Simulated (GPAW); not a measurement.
# Dielectric function and optical constants of FeCo (Wairauite)

Aim: the dielectric function of FeCo (Wairauite), and the optical constants that follow from it.

Main program and level: GPAW 26.7.0; DFT, PBE, plane-wave PAW (GPAW data sets), scalar-relativistic, RPA, optical limit.

This is a report of a sequence of runs, with most program output left out.

## 1. The structure

It takes space group Pm-3m (No. 221, cubic). Conventional cell: a = 2.857 Å, b = 2.857 Å, c = 2.857 Å, α = 90.00°, β = 90.00°, γ = 90.00°. Co has 8 Fe at 2.47 Å nearest. Nearest to Fe lie 8 Co at 2.47 Å. Farther neighbours are not listed.

## 2. Ground state

First the ground state: is it a metal or has it a gap?

This step: DFT, PBE, plane-wave PAW (GPAW data sets), scalar-relativistic, ground state (GPAW 26.7.0).

File gs.py:

```python
from ase import Atoms
from ase.dft.bandgap import bandgap
from gpaw import GPAW, PW, FermiDirac

atoms = Atoms(['Co', 'Fe'],
              cell=[[2.857000000000, 0.000000000000, 0.000000000000],
                    [0.000000000000, 2.857000000000, 0.000000000000],
                    [0.000000000000, 0.000000000000, 2.857000000000]],
              scaled_positions=[[0.000000000000, 0.000000000000, 0.000000000000],
                                [0.500000000000, 0.500000000000, 0.500000000000]],
              pbc=[True, True, True])
atoms.set_initial_magnetic_moments([2.0, 3.0])
atoms.calc = GPAW(mode=PW(400), xc='PBE', kpts={'size': (8, 8, 8), 'gamma': True},
                  occupations=FermiDirac(0.05), maxiter=150, txt='gs.txt')
print('energy (eV)', atoms.get_potential_energy())
print('Fermi level (eV)', atoms.calc.get_fermi_level())
print('valence electrons', atoms.calc.get_number_of_electrons())
print('gap (eV)', bandgap(atoms.calc, output=None)[0])
print('direct gap (eV)', bandgap(atoms.calc, direct=True, output=None)[0])
print('moments', atoms.get_magnetic_moments().round(3).tolist())
atoms.calc.write('gs.gpw')
```

On the command line:

```bash
$ OMP_NUM_THREADS=1 python gs.py
```

The job ended after 12 s (1 thread of Arm Neoverse V2, shared host; peak memory 0.13 GiB).

Read-outs, printed or worked out from the files:

```
energy       : -17.03 eV
Fermi energy : 10.21 eV
electrons    : 17
site moments : 1.845, 2.844 μB
```

There are states at the Fermi level within the smearing, so the occupations stay smeared and the carriers get a Drude term.

## 3. Bands for the response

The response needs many more empty bands than the density does.

This step: DFT, PBE, plane-wave PAW (GPAW data sets), scalar-relativistic, bands at fixed density (GPAW 26.7.0).

File nscf.py:

```python
from ase.dft.bandgap import bandgap
from gpaw import GPAW, FermiDirac

calc = GPAW('gs.gpw').fixed_density(kpts={'size': (16, 16, 16), 'gamma': True}, nbands=30, convergence={'bands': 24},
                                    occupations=FermiDirac(0.05), txt='nscf.txt')
print('gap (eV)', bandgap(calc, output=None)[0])
print('direct gap (eV)', bandgap(calc, direct=True, output=None)[0])
print('top band over the Fermi level (eV)', min(calc.get_eigenvalues(kpt=k)[23] for k in range(len(calc.get_ibz_k_points()))) - calc.get_fermi_level())
calc.write('full.gpw', mode='all')
```

On the command line:

```bash
$ OMP_NUM_THREADS=1 python nscf.py
```

Run time: 2 min. Hardware: 1 thread; peak memory 0.25 GiB.

## 4. Dielectric function, RPA

Local fields let the induced charge screen the field inside the cell, which as a rule lowers ε, most along directions where the density is uneven.

This step: DFT, PBE, plane-wave PAW (GPAW data sets), scalar-relativistic, RPA, optical limit (GPAW 26.7.0).

File df.py:

```python
from gpaw.response.df import DielectricFunction

df = DielectricFunction('full.gpw', frequencies={'type': 'nonlinear', 'domega0': 0.03, 'omega2': 8},
                        ecut=50,
                        eta=0.1,
                        nbands=24,
                        rate=0.03,
                        txt='df.txt')
for direction in ['x']:
    df.get_dielectric_function(xc='RPA', direction=direction, filename=f'df_{direction}.csv')
```

On the command line:

```bash
$ OMP_NUM_THREADS=1 python df.py
```

Elapsed: 14 s, on 1 thread; peak memory 0.26 GiB.

Some rows of df_x.csv (energy; Re and Im without local fields; Re and Im with them):

```text
0.000000, 29981.380932, 0.000000, 29980.447209, 0.000000
0.555532, -80.389592, 25.739313, -80.673092, 25.676795
1.143969, -9.359801, 20.251634, -9.405145, 20.177217
1.768324, 2.359421, 19.729133, 2.206626, 19.655645
2.431988, 0.598498, 23.591945, 0.566593, 23.301168
3.138794, -7.849917, 13.259056, -7.770264, 13.159412
3.893091, -6.384983, 6.800572, -6.376004, 6.782204
4.699832, -3.139683, 3.613922, -3.153947, 3.601255
5.564682, -1.092612, 3.459883, -1.129730, 3.443123
6.494155, -1.116901, 5.852982, -1.131139, 5.788666
7.495775, -1.325905, 2.309043, -1.344027, 2.276991
8.578281, -0.081287, 2.370731, -0.107286, 2.338162
9.751884, -0.111624, 2.749344, -0.106360, 2.707043
11.028587, -0.111938, 2.160417, -0.109091, 2.133994
12.422601, -0.221191, 1.850286, -0.224458, 1.836815
13.950874, -0.161353, 1.275362, -0.172406, 1.268993
15.633783, 0.086378, 0.986929, 0.073297, 0.984771
17.496047, 0.406589, 0.811579, 0.382319, 0.818413
19.567954, 0.454052, 1.093483, 0.404443, 1.127469
21.887015, 0.371263, 0.770600, 0.269176, 0.805025
24.500258, 0.885444, 0.384097, 0.617241, 0.421262
```

The Im ε, E ∥ x has structure finer than the step of the table below, so its rows give means over 1 eV, whole bins alone (the curve runs from 0.305 to 25.3 eV). Peaks (eV: height): 0.9: 27.5, 2.5: 23.8.

Sum at mesh points, not converged in k. Im ε, E ∥ x against photon energy; means over each step:

| photon energy (eV) | Im ε, E ∥ x |
| --- | --- |
| 1 | 22.4 |
| 2 | 20.7 |
| 3 | 16.4 |
| 4 | 6.61 |
| 5 | 3.83 |
| 6 | 4.13 |
| 7 | 3.58 |
| 8 | 2.25 |
| 9 | 2.56 |
| 10 | 2.62 |
| 11 | 2.16 |
| 12 | 1.93 |
| 13 | 1.67 |
| 14 | 1.32 |
| 15 | 1.16 |
| 16 | 0.943 |
| 17 | 0.885 |
| 18 | 0.897 |
| 19 | 0.972 |
| 20 | 0.996 |
| 21 | 0.883 |
| 22 | 0.742 |
| 23 | 0.571 |
| 24 | 0.449 |

Values under 1 per cm are given as 1; sum at mesh points, not converged in k. Table of absorption coefficient, E ∥ x by photon energy:

| photon energy (eV) | absorption coefficient, E ∥ x (1/cm) |
| --- | --- |
| 0.492 | 5.3e5 |
| 1.010 | 4.7e5 |
| 1.486 | 4.8e5 |
| 1.985 | 6.3e5 |
| 2.508 | 9.0e5 |
| 3.018 | 1.1e6 |
| 3.510 | 1.1e6 |
| 3.980 | 1.1e6 |
| 4.516 | 1.0e6 |
| 4.981 | 8.6e5 |
| 5.515 | 8.9e5 |
| 6.021 | 8.1e5 |
| 6.494 | 1.2e6 |
| 6.985 | 1.2e6 |
| 7.496 | 1.1e6 |
| 8.026 | 7.9e5 |
| 8.516 | 9.7e5 |
| 9.023 | 1.0e6 |
| 9.483 | 1.1e6 |
| 10.026 | 1.3e6 |
| 10.519 | 1.2e6 |
| 11.029 | 1.2e6 |
| 11.479 | 1.3e6 |
| 12.023 | 1.3e6 |
| 12.504 | 1.3e6 |
| 13.000 | 1.2e6 |
| 13.512 | 1.3e6 |
| 14.040 | 1.2e6 |
| 14.493 | 1.2e6 |
| 14.960 | 1.2e6 |
| 15.536 | 1.1e6 |
| 16.031 | 9.9e5 |
| 16.541 | 1.0e6 |
| 16.959 | 1.0e6 |
| 17.496 | 9.1e5 |
| 18.049 | 9.6e5 |
| 18.504 | 1.0e6 |
| 18.969 | 1.0e6 |
| 19.447 | 1.2e6 |
| 20.061 | 1.2e6 |
| 20.438 | 1.2e6 |
| 20.953 | 1.3e6 |
| 21.482 | 1.1e6 |
| 22.024 | 1.2e6 |
| 22.440 | 1.0e6 |
| 23.009 | 9.2e5 |
| 23.446 | 8.6e5 |
| 24.042 | 7.3e5 |
| 24.500 | 6.3e5 |
| 24.968 | 6.9e5 |

Sum at mesh points, not converged in k. Table of reflectivity at normal incidence, E ∥ x by photon energy; read off at these points:

| photon energy (eV) | reflectivity at normal incidence, E ∥ x (%) |
| --- | --- |
| 1.0 | 68.3 |
| 2.0 | 53.3 |
| 3.0 | 63.2 |
| 4.0 | 60.9 |
| 5.0 | 39.8 |
| 6.0 | 26.8 |
| 6.8 | 45.0 |
| 7.0 | 40.2 |
| 8.0 | 18.9 |
| 8.3 | 23.9 |
| 9.0 | 20.6 |
| 10.0 | 26.1 |
| 11.0 | 21.8 |
| 12.0 | 22.4 |
| 13.0 | 19.2 |
| 14.0 | 20.3 |
| 15.0 | 18.9 |
| 16.0 | 12.4 |
| 17.0 | 10.7 |
| 18.0 | 6.90 |
| 19.0 | 7.54 |
| 20.0 | 9.48 |
| 21.0 | 12.0 |
| 22.0 | 10.8 |
| 23.0 | 7.47 |
| 24.0 | 4.55 |
| 25.0 | 2.73 |

The Im ε, E ∥ x has structure finer than the step of the table below, so its rows give means over 1 eV, whole bins alone (the curve runs from 0.305 to 25.3 eV). Peaks (eV: height): without local fields 0.9: 27.8, 2.5: 24.0; with local fields 0.9: 27.5, 2.5: 23.8.

Sum at mesh points, not converged in k. Im ε, E ∥ x against photon energy; means over each step:

| photon energy (eV) | without local fields | with local fields |
| --- | --- | --- |
| 1 | 22.5 | 22.4 |
| 2 | 20.9 | 20.7 |
| 3 | 16.5 | 16.4 |
| 4 | 6.63 | 6.61 |
| 5 | 3.84 | 3.83 |
| 6 | 4.17 | 4.13 |
| 7 | 3.62 | 3.58 |
| 8 | 2.29 | 2.25 |
| 9 | 2.61 | 2.56 |
| 10 | 2.66 | 2.62 |
| 11 | 2.18 | 2.16 |
| 12 | 1.95 | 1.93 |
| 13 | 1.69 | 1.67 |
| 14 | 1.33 | 1.32 |
| 15 | 1.16 | 1.16 |
| 16 | 0.944 | 0.943 |
| 17 | 0.882 | 0.885 |
| 18 | 0.889 | 0.897 |
| 19 | 0.952 | 0.972 |
| 20 | 0.970 | 0.996 |
| 21 | 0.847 | 0.883 |
| 22 | 0.710 | 0.742 |
| 23 | 0.533 | 0.571 |
| 24 | 0.416 | 0.449 |

Sum at mesh points, not converged in k. The loss function −Im 1/ε at q → 0, E ∥ x by energy loss; read off at these points:

| energy loss (eV) | loss function −Im 1/ε at q → 0, E ∥ x |
| --- | --- |
| 1.0 | 0.0302 |
| 2.0 | 0.0489 |
| 3.0 | 0.0505 |
| 4.0 | 0.0866 |
| 5.0 | 0.221 |
| 6.0 | 0.289 |
| 7.0 | 0.247 |
| 8.0 | 0.495 |
| 9.0 | 0.364 |
| 10.0 | 0.368 |
| 11.0 | 0.464 |
| 12.0 | 0.494 |
| 13.0 | 0.590 |
| 14.0 | 0.782 |
| 15.0 | 0.822 |
| 15.8 | 1.07 |
| 16.0 | 1.03 |
| 17.0 | 0.981 |
| 18.0 | 0.792 |
| 18.5 | 0.899 |
| 19.0 | 0.818 |
| 20.0 | 0.888 |
| 21.0 | 1.07 |
| 21.2 | 1.16 |
| 22.0 | 1.17 |
| 22.3 | 1.35 |
| 23.0 | 1.24 |
| 24.0 | 1.01 |
| 25.0 | 0.723 |

At chosen wavelengths:

| wavelength (nm) | n | k | R (%) | 1/α |
| --- | --- | --- | --- | --- |
| 1550 | 2.17 | 5.011 | 75.3 | 25 nm |
| 1064 | 2.57 | 3.836 | 62.5 | 22 nm |
| 633 | 3.31 | 3.147 | 53.5 | 16 nm |
| 450 | 2.73 | 3.839 | 61.9 | 9.3 nm |
| 405 | 1.98 | 3.469 | 62.1 | 9.3 nm |
| 308 | 1.13 | 2.624 | 60.4 | 9.3 nm |
| 248 | 1.11 | 1.707 | 39.8 | 12 nm |

A polished face would reflect 54 % of daylight and look faintly blue (CIE x = 0.301, y = 0.311 under D65).

## 5. Results

**Reading.** At this level (PBE, RPA) FeCo is a metal. The mesh is too coarse to trust the carriers' weight, the reflectivity or the colour to better than tens of per cent. A polished face would reflect 54 % of daylight and look faintly blue (CIE x = 0.301, y = 0.311 under D65). The carriers' damping of 0.03 eV is typed, not computed; it shapes the response at the lowest energies. The magnetic state comes from one start and need not be the lowest. The curves end at 25 eV, about where the summed bands run out. In this version of GPAW the matrix elements of the optical limit are incomplete, which can lower ε − 1 by up to a tenth where first-row anions or d states rule, and shift it by more in d metals. GPAW's carrier term has the form −ωp²/(ω + i·rate)², which damps like twice the rate and fails at low energy, so the curves leave the lowest energies out. The sum runs over mesh points 0.14 Å⁻¹ apart with no interpolation, so peaks are partly noise of the mesh, and the Drude plasma energy, a sum over the Fermi surface, isn't converged.

[Machine, clock and banner lines and Python warnings are left out of the logs.]

[Logs are printed without paths, hosts, clocks, repeated set-up lines and the standing remarks that a program may print on its own settings, such as how far it seeks lower states.]

[Hosts, paths, dates, database ids (printed as entryN), source tags and the programs' standing remarks are cut or masked in the printed files.]
